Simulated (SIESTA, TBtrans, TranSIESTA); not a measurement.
## Transport through point contact of two Pt(111) tips, apexes (Pt and Pt) 2.81 Å apart as built, 3 x 3 cell (relaxed at zero bias, lead layers held)

The experiment to be met: the conductance histogram of clean platinum break junctions at 4.2 K has a large peak at 1.4 to 1.8 G0, from contacts of one atom (Measurement of the conductance of a hydrogen molecule (2002), arXiv cond-mat/0208407). Aim: how much does the transmission of point contact of two Pt(111) tips, apexes (Pt and Pt) 2.81 Å apart as built, 3 x 3 cell (relaxed at zero bias, lead layers held) hang on the level of theory, and what does each level cost? The current runs along the third cell vector; the first and last atoms are layers of the leads.

Main program and level: SIESTA 5.4.2, TBtrans 5.4.2 and TranSIESTA 5.4.2; PBE, numerical atomic orbitals (SZP), PseudoDojo norm-conserving files converted to PSML; other levels are named step by step, in the first sound run; inputs show where later runs differ.

### Step 1. Set-up

The cell holds 71 atoms: 71 Pt. Cell: a = 8.422 Å, b = 8.422 Å, c = 25.502 Å, α = 90.0°, β = 90.0°, γ = 60.0°. Regions: left electrode layer, 27 atoms (27 Pt); scattering region, 17 atoms (17 Pt); right electrode layer, 27 atoms (27 Pt). The structure's axis is c.

### Step 2. Relaxing the channel

The cell was put together by a script, and a conductance hangs on how the channel binds, so the channel relaxes first, in a cell of fixed length. The input lists the atoms that are held; the electrode layers are among them, since they must match the electrode run.

RELAX.fdf reads:

```
SystemLabel RELAX
NumberOfAtoms 71
NumberOfSpecies 1
%block ChemicalSpeciesLabel
  1 78 Pt
%endblock ChemicalSpeciesLabel
LatticeConstant 1.0 Ang
%block LatticeVectors
  8.421642 0.000000 0.000000
  4.210821 7.293356 0.000000
  0.000000 0.000000 25.501598
%endblock LatticeVectors
AtomicCoordinatesFormat Ang
%block AtomicCoordinatesAndAtomicSpecies
  0.000000 0.000000 1.146040 1
  1.403607 2.431119 1.146040 1
  2.807214 4.862237 1.146040 1
  2.807214 0.000000 1.146040 1
  4.210821 2.431119 1.146040 1
  5.614428 4.862237 1.146040 1
  5.614428 0.000000 1.146040 1
  7.018035 2.431119 1.146040 1
  8.421642 4.862237 1.146040 1
  1.403607 0.810373 3.438121 1
  2.807214 3.241491 3.438121 1
  4.210821 5.672610 3.438121 1
  4.210821 0.810373 3.438121 1
  5.614428 3.241491 3.438121 1
  7.018035 5.672610 3.438121 1
  7.018035 0.810373 3.438121 1
  8.421642 3.241491 3.438121 1
  9.825249 5.672610 3.438121 1
  2.807214 1.620746 5.730201 1
  4.210821 4.051864 5.730201 1
  5.614428 6.482983 5.730201 1
  5.614428 1.620746 5.730201 1
  7.018035 4.051864 5.730201 1
  8.421642 6.482983 5.730201 1
  8.421642 1.620746 5.730201 1
  9.825249 4.051864 5.730201 1
  11.228856 6.482983 5.730201 1
  4.210821 2.431119 8.022282 1
  5.614428 4.862237 8.022282 1
  7.018035 2.431119 8.022282 1
  5.614428 3.241491 10.199759 1
  5.614428 3.241491 13.009759 1
  4.210821 2.431119 15.187235 1
  5.614428 4.862237 15.187235 1
  7.018035 2.431119 15.187235 1
  2.807214 1.620746 17.479316 1
  4.210821 4.051864 17.479316 1
  5.614428 6.482983 17.479316 1
  5.614428 1.620746 17.479316 1
  7.018035 4.051864 17.479316 1
  8.421642 6.482983 17.479316 1
  8.421642 1.620746 17.479316 1
  9.825249 4.051864 17.479316 1
  11.228856 6.482983 17.479316 1
  0.000000 0.000000 19.771396 1
  1.403607 2.431119 19.771396 1
  2.807214 4.862237 19.771396 1
  2.807214 0.000000 19.771396 1
  4.210821 2.431119 19.771396 1
  5.614428 4.862237 19.771396 1
  5.614428 0.000000 19.771396 1
  7.018035 2.431119 19.771396 1
  8.421642 4.862237 19.771396 1
  1.403607 0.810373 22.063477 1
  2.807214 3.241491 22.063477 1
  4.210821 5.672610 22.063477 1
  4.210821 0.810373 22.063477 1
  5.614428 3.241491 22.063477 1
  7.018035 5.672610 22.063477 1
  7.018035 0.810373 22.063477 1
  8.421642 3.241491 22.063477 1
  9.825249 5.672610 22.063477 1
  2.807214 1.620746 24.355557 1
  4.210821 4.051864 24.355557 1
  5.614428 6.482983 24.355557 1
  5.614428 1.620746 24.355557 1
  7.018035 4.051864 24.355557 1
  8.421642 6.482983 24.355557 1
  8.421642 1.620746 24.355557 1
  9.825249 4.051864 24.355557 1
  11.228856 6.482983 24.355557 1
%endblock AtomicCoordinatesAndAtomicSpecies
XC.Functional GGA
XC.Authors PBE
PAO.BasisSize SZP
PAO.EnergyShift 0.01 Ry
PAO.SplitNorm 0.15
Mesh.Cutoff 300 Ry
ElectronicTemperature 800 K
Spin non-polarized
MaxSCFIterations 70
SCF.MustConverge true
SCF.DM.Tolerance 0.0002
SCF.H.Tolerance 0.002 eV
SCF.Mixer.Method Pulay
SCF.Mixer.Weight 0.05
SCF.Mixer.History 10
WriteMullikenPop 1
%block kgrid.MonkhorstPack
  4 0 0 0.0
  0 4 0 0.0
  0 0 2 0.0
%endblock kgrid.MonkhorstPack
MD.TypeOfRun Broyden
MD.Steps 30
MD.MaxForceTol 0.05 eV/Ang
MD.MaxDispl 0.15 Ang
Geometry.Must.Converge false
WriteForces true
WriteMDXmol true
%block Geometry.Constraints
  atom [1 -- 27]
  atom [36 -- 71]
%endblock Geometry.Constraints
```

Command:

```
> OMP_NUM_THREADS=1 mpirun -n 8 siesta RELAX.fdf > relax.out
```

The log of the run:

```text
[set-up: chosen lines alone; mixer, timer, moment and ruler lines and repeats of a warning are left out throughout]
                           *  WELCOME TO SIESTA  *
reinit: Reading from file RELAX.fdf
reinit: System Label: RELAX
Semicore shell(s) with  8 electrons included in the valence for Pt
%block PAO.Basis                 # Define Basis set
# WARNING: This information might be incomplete!
Pt                    5                    # Species label, number of l-shells
 n=5   0   1                         # n, l, Nzeta
   2.496
   1.000
 n=6   0   1                         # n, l, Nzeta
   6.393
   1.000
 n=5   1   1                         # n, l, Nzeta
   2.949
   1.000
 n=6   1   1                         # n, l, Nzeta
   6.393
   1.000
 n=5   2   1                         # n, l, Nzeta
   4.859
   1.000
%endblock PAO.Basis
siesta: System type = bulk
initatomlists: Number of atoms, orbitals, and projectors:     71   923  2272
redata: Spin configuration                          = none
redata: Mesh Cutoff                                 =   300.0000 Ry
redata: Max. number of SCF Iter                     =       70
Total number of electrons:  1278.000000
siesta: k-grid: Number of k-points = 23
  [ 1 -- 27 ]
  [ 36 -- 71 ]
                        Begin Broyden opt. move =      0
Attempting to read DM from file... Failed...
InitMesh: MESH = 80 x 80 x 270 = 1728000
InitMesh: Mesh cutoff (required, used) =   300.000   309.810 Ry
[...]
iscf     Eharris(eV)        E_KS(eV)     FreeEng(eV)     dDmax    Ef(eV) dHmax(eV)
   scf:    1  -248799.725333  -251041.278376  -251042.917546  0.683096  0.260972 96.508281
   scf:    2  -196830.678568  -236273.696431  -236274.424430  1.836939 -0.148473407.122527
   scf:    3  -251722.004163  -252009.753459  -252011.674710  1.785579 -0.406361 23.425192
   scf:    4  -251916.127264  -251965.588963  -251967.479853  0.024931 -0.372240 28.112446
   scf:    5  -251918.490819  -251963.467664  -251965.372599  0.061160 -0.466767 41.754782
   scf:    6  -251664.765309  -252039.344764  -252041.329371  0.523547 -1.359848 27.253356
   scf:    7  -250677.443693  -251643.717941  -251645.580787  0.585781 -1.828127 75.039296
   scf:    8  -252190.704393  -252170.671730  -252172.820119  0.193541 -2.202154  6.735607
   scf:    9  -252153.177419  -252169.040021  -252171.201661  0.090472 -2.555875 14.800456
   scf:   10  -252168.105210  -252181.175860  -252183.357933  0.207020 -2.852497  6.643557
   scf:   11  -252152.868226  -252177.293298  -252179.467830  0.044567 -2.878170  8.655277
   scf:   12  -252153.074068  -252179.596512  -252181.787577  0.043642 -2.928624  8.263662
[... 124 or more further cycles, with the geometry moves between them ...]
   scf:    4  -252186.230522  -252185.294609  -252187.576902  0.027633 -2.966529  5.200949
   scf:    5  -252187.720561  -252186.775954  -252189.059133  0.015180 -2.967575  2.752335
   scf:    6  -252187.750413  -252187.399183  -252189.682232  0.009987 -2.968836  1.173863
   scf:    7  -252187.459388  -252187.511931  -252189.794622  0.008741 -2.969532  0.209005
   scf:    8  -252187.436649  -252187.496077  -252189.778972  0.004399 -2.968613  0.476175
   scf:    9  -252187.519943  -252187.509870  -252189.792750  0.001679 -2.968246  0.278376
   scf:   10  -252187.513242  -252187.516330  -252189.799307  0.003209 -2.967334  0.054609
   scf:   11  -252187.515382  -252187.516311  -252189.799399  0.000762 -2.966974  0.048793
   scf:   12  -252187.515043  -252187.516183  -252189.799282  0.000896 -2.966877  0.060792
   scf:   13  -252187.516443  -252187.516488  -252189.799602  0.000419 -2.966912  0.005440
   scf:   14  -252187.516466  -252187.516477  -252189.799606  0.000191 -2.966940  0.002363
   scf:   15  -252187.516467  -252187.516472  -252189.799607  0.000105 -2.966953  0.001055
SCF Convergence by DM+H criterion
max |DM_out - DM_in|         :     0.0001050477
max |H_out - H_in|      (eV) :     0.0010546725
SCF cycle converged after 15 iterations
[...]
siesta: E_KS(eV) =          -252187.5165
[...]
Max    0.018410    constrained
[...]
outcoor: Relaxed atomic coordinates (Ang):
[...]
siesta: Final energy (eV):
siesta:  Band Struct. =  -42408.539189
siesta:       Kinetic =   71769.482037
siesta:       Hartree =  424802.619456
siesta:         Edftu =       0.000000
siesta:       Eso     =       0.000000
siesta:    Ext. field =       0.000000
siesta:         Exch. =  -43058.878791
siesta:         Corr. =   -2772.563940
siesta:     Bulk bias =       0.000000
siesta:   Exch.-corr. =  -45831.442731
siesta:  Ion-electron = -930956.993328
siesta:       Ion-ion =  228028.818094
siesta:       Ekinion =       0.000000
siesta: D3 dispersion =       0.000000
siesta:         Total = -252187.516472
siesta:         Fermi =      -2.966953
[...]
WARNING: BASIS_ENTHALPY and BASIS_HARRIS_ENTHALPY files are deprecated. They will be removed in future releases.
[...]
Job completed
Job completed
```

Run time: 87 min. Hardware: 8 MPI ranks of Arm Neoverse V1, shared host; peak memory 2 GiB.

The steps of the relaxation:

```
step  energy less that of the first step (eV)
   1                                   0.0000
   3                                  -0.4352
   4                                  -0.4509
   6                                  -0.3836
   8                                  -0.4070
   9                                  -0.3774
  11                                  -0.4907
  13                                  -0.4928
  14                                  -0.4920
  16                                  -0.4922
```

The atoms that moved most (Å):

```
atom      dx      dy      dz  length
Pt31  -0.001   0.000  -0.153   0.153
Pt32   0.002   0.001   0.139   0.139
Pt30  -0.042   0.025  -0.117   0.127
Pt29   0.001  -0.049  -0.117   0.127
Pt28   0.039   0.022  -0.118   0.126
Pt35  -0.044   0.027   0.102   0.114
Pt34   0.001  -0.051   0.102   0.114
Pt33   0.044   0.025   0.099   0.111
```

Numbers from this step:

```yaml
free_energy: -252189.7996 eV
fermi_energy: -2.967 eV
orbitals: 923
largest_force_component_on_a_free_atom: 0.01841 eV/Å
geometry_steps: 17
```

The path lists 10 of the run's 17 geometries, picked evenly, with step numbers rebuilt afterwards that can be off by one. From the first geometry to the last the energy changes by -0.492 eV.

### Step 3. One principal layer of the lead

This step: PBE, numerical atomic orbitals (SZP), PseudoDojo norm-conserving files converted to PSML; periodic bulk run (SIESTA 5.4.2).

System of this step: principal layer of the lead. The cell holds 27 atoms: 27 Pt. Its edges and angles: a = 8.422 Å, b = 8.422 Å, c = 6.876 Å, α = 90.0°, β = 90.0°, γ = 60.0°. The structure's axis is c.

First the electrode alone: a periodic run of one principal layer, saved for the self-energies. Its Fermi level is the reference for all that follows.

ELEC.fdf reads:

```
SystemLabel ELEC
NumberOfAtoms 27
NumberOfSpecies 1
%block ChemicalSpeciesLabel
  1 78 Pt
%endblock ChemicalSpeciesLabel
LatticeConstant 1.0 Ang
%block LatticeVectors
  8.421642 0.000000 0.000000
  4.210821 7.293356 0.000000
  0.000000 0.000000 6.876242
%endblock LatticeVectors
AtomicCoordinatesFormat Ang
%block AtomicCoordinatesAndAtomicSpecies
  0.000000 0.000000 1.146040 1
  1.403607 2.431119 1.146040 1
  2.807214 4.862237 1.146040 1
  2.807214 0.000000 1.146040 1
  4.210821 2.431119 1.146040 1
  5.614428 4.862237 1.146040 1
  5.614428 0.000000 1.146040 1
  7.018035 2.431119 1.146040 1
  8.421642 4.862237 1.146040 1
  1.403607 0.810373 3.438121 1
  2.807214 3.241491 3.438121 1
  4.210821 5.672610 3.438121 1
  4.210821 0.810373 3.438121 1
  5.614428 3.241491 3.438121 1
  7.018035 5.672610 3.438121 1
  7.018035 0.810373 3.438121 1
  8.421642 3.241491 3.438121 1
  9.825249 5.672610 3.438121 1
  2.807214 1.620746 5.730201 1
  4.210821 4.051864 5.730201 1
  5.614428 6.482983 5.730201 1
  5.614428 1.620746 5.730201 1
  7.018035 4.051864 5.730201 1
  8.421642 6.482983 5.730201 1
  8.421642 1.620746 5.730201 1
  9.825249 4.051864 5.730201 1
  11.228856 6.482983 5.730201 1
%endblock AtomicCoordinatesAndAtomicSpecies
XC.Functional GGA
XC.Authors PBE
PAO.BasisSize SZP
PAO.EnergyShift 0.01 Ry
PAO.SplitNorm 0.15
Mesh.Cutoff 300 Ry
ElectronicTemperature 300 K
Spin non-polarized
MaxSCFIterations 200
SCF.MustConverge true
SCF.DM.Tolerance 0.0001
SCF.H.Tolerance 0.001 eV
SCF.Mixer.Method Pulay
SCF.Mixer.Weight 0.05
SCF.Mixer.History 10
WriteMullikenPop 1
%block kgrid.MonkhorstPack
  4 0 0 0.0
  0 4 0 0.0
  0 0 14 0.0
%endblock kgrid.MonkhorstPack
Diag.ParallelOverK true
TS.HS.Save true
TS.DE.Save true
```

Command:

```
> OMP_NUM_THREADS=1 mpirun -n 8 siesta ELEC.fdf > periodic.lead.out
```

The log of the run:

```text
[set-up: chosen lines alone; mixer, timer, moment and ruler lines and repeats of a warning are left out throughout]
                           *  WELCOME TO SIESTA  *
reinit: Reading from file ELEC.fdf
reinit: System Label: ELEC
Semicore shell(s) with  8 electrons included in the valence for Pt
%block PAO.Basis                 # Define Basis set
# WARNING: This information might be incomplete!
Pt                    5                    # Species label, number of l-shells
 n=5   0   1                         # n, l, Nzeta
   2.496
   1.000
 n=6   0   1                         # n, l, Nzeta
   6.393
   1.000
 n=5   1   1                         # n, l, Nzeta
   2.949
   1.000
 n=6   1   1                         # n, l, Nzeta
   6.393
   1.000
 n=5   2   1                         # n, l, Nzeta
   4.859
   1.000
%endblock PAO.Basis
siesta: System type = bulk
initatomlists: Number of atoms, orbitals, and projectors:     27   351   864
redata: Spin configuration                          = none
redata: Mesh Cutoff                                 =   300.0000 Ry
redata: Max. number of SCF Iter                     =      200
Total number of electrons:   486.000000
siesta: k-grid: Number of k-points = 124
Attempting to read DM from file... Failed...
InitMesh: MESH = 80 x 80 x 72 = 460800
InitMesh: Mesh cutoff (required, used) =   300.000   303.015 Ry
[...]
iscf     Eharris(eV)        E_KS(eV)     FreeEng(eV)     dDmax    Ef(eV) dHmax(eV)
   scf:    1   -95847.250513   -95884.187474   -95884.294668  0.682779  0.491974  7.731601
   scf:    2   -95892.651074   -95888.452226   -95888.560196  0.016377  0.281401  7.122550
   scf:    3   -95926.627249   -95912.641841   -95912.770534  0.147823 -2.203333  0.174593
   scf:    4   -95912.542593   -95912.625992   -95912.753660  0.010540 -2.019151  0.386237
   scf:    5   -95912.710858   -95912.673244   -95912.801520  0.005501 -2.117730  0.116549
   scf:    6   -95912.681355   -95912.677812   -95912.806251  0.001598 -2.146819  0.033650
   scf:    7   -95912.677217   -95912.677526   -95912.805951  0.000425 -2.143097  0.043809
   scf:    8   -95912.678574   -95912.678174   -95912.806699  0.001160 -2.157025  0.007678
   scf:    9   -95912.677921   -95912.678071   -95912.806550  0.000657 -2.151346  0.020659
   scf:   10   -95912.678209   -95912.678143   -95912.806637  0.000178 -2.153508  0.014966
   scf:   11   -95912.678147   -95912.678145   -95912.806638  0.000019 -2.153530  0.014880
   scf:   12   -95912.678240   -95912.678211   -95912.806732  0.000264 -2.159129  0.000066
   scf:   13   -95912.678211   -95912.678211   -95912.806732  0.000004 -2.159081  0.000081
SCF Convergence by DM+H criterion
max |DM_out - DM_in|         :     0.0000039556
max |H_out - H_in|      (eV) :     0.0000805281
SCF cycle converged after 13 iterations
[...]
siesta: E_KS(eV) =           -95912.6782
[...]
Max    0.015251    constrained
[...]
siesta: Final energy (eV):
siesta:  Band Struct. =  -15826.582616
siesta:       Kinetic =   27271.343775
siesta:       Hartree =   14297.317795
siesta:         Edftu =       0.000000
siesta:       Eso     =       0.000000
siesta:    Ext. field =       0.000000
siesta:         Exch. =  -16374.890712
siesta:         Corr. =   -1059.540729
siesta:     Bulk bias =       0.000000
siesta:   Exch.-corr. =  -17434.431442
siesta:  Ion-electron =  -59200.002669
siesta:       Ion-ion =  -60846.905670
siesta:       Ekinion =       0.000000
siesta: D3 dispersion =       0.000000
siesta:         Total =  -95912.678211
siesta:         Fermi =      -2.159081
[...]
WARNING: BASIS_ENTHALPY and BASIS_HARRIS_ENTHALPY files are deprecated. They will be removed in future releases.
[...]
Mulliken Atomic Populations:
Atom #   charge [q] valence [e]  Species
     1     0.000065   17.999935  Pt
     2    -0.000026   18.000026  Pt
     3    -0.000026   18.000026  Pt
     4    -0.000026   18.000026  Pt
     5     0.000050   17.999950  Pt
     6    -0.000026   18.000026  Pt
     7    -0.000026   18.000026  Pt
     8    -0.000026   18.000026  Pt
     9     0.000050   17.999950  Pt
    10     0.000004   17.999996  Pt
    11    -0.000007   18.000007  Pt
    12     0.000005   17.999995  Pt
    13    -0.000006   18.000006  Pt
    14    -0.000007   18.000007  Pt
    15     0.000001   17.999999  Pt
    16     0.000004   17.999996  Pt
    17     0.000001   17.999999  Pt
    18     0.000001   17.999999  Pt
    19     0.000001   17.999999  Pt
    20     0.000001   17.999999  Pt
    21     0.000005   17.999995  Pt
    22     0.000001   17.999999  Pt
    23    -0.000007   18.000007  Pt
    24    -0.000006   18.000006  Pt
    25     0.000004   17.999996  Pt
    26    -0.000007   18.000007  Pt
    27     0.000005   17.999995  Pt
--------------------
 Total    -0.000000
[...]
Job completed
Job completed
```

Run time: 47 s. Hardware: 8 MPI ranks; peak memory 1.6 GiB.

This step gave:

```yaml
free_energy: -95912.8067 eV
fermi_energy: -2.159 eV
orbitals: 351
largest_coupling_past_the_next_principal_layer: 0 eV
```

SIESTA lists orbital radii in bohr. The longest on the lead's atoms, 6.39 bohr, is 3.38 Å, so two such orbitals overlap up to 6.77 Å; the nearest atoms of layers two apart are 9.31 Å apart. The projectors of the pseudopotentials let the Hamiltonian reach a little farther than the overlap.

The open system couples each principal layer to its neighbours alone. The stored Hamiltonian has no element past the next layer.

[end of part 1 of 4]

[Logs are printed without paths, hosts, clocks, repeated set-up lines and the standing remarks that a program may print on its own settings, such as how far it seeks lower states.]

[Hosts, paths, dates, database ids (printed as entryN), source tags and the programs' standing remarks are cut or masked in the printed files.]

[The hand estimate by Mott's formula is printed only where it lies within 25 % of the full integral.]
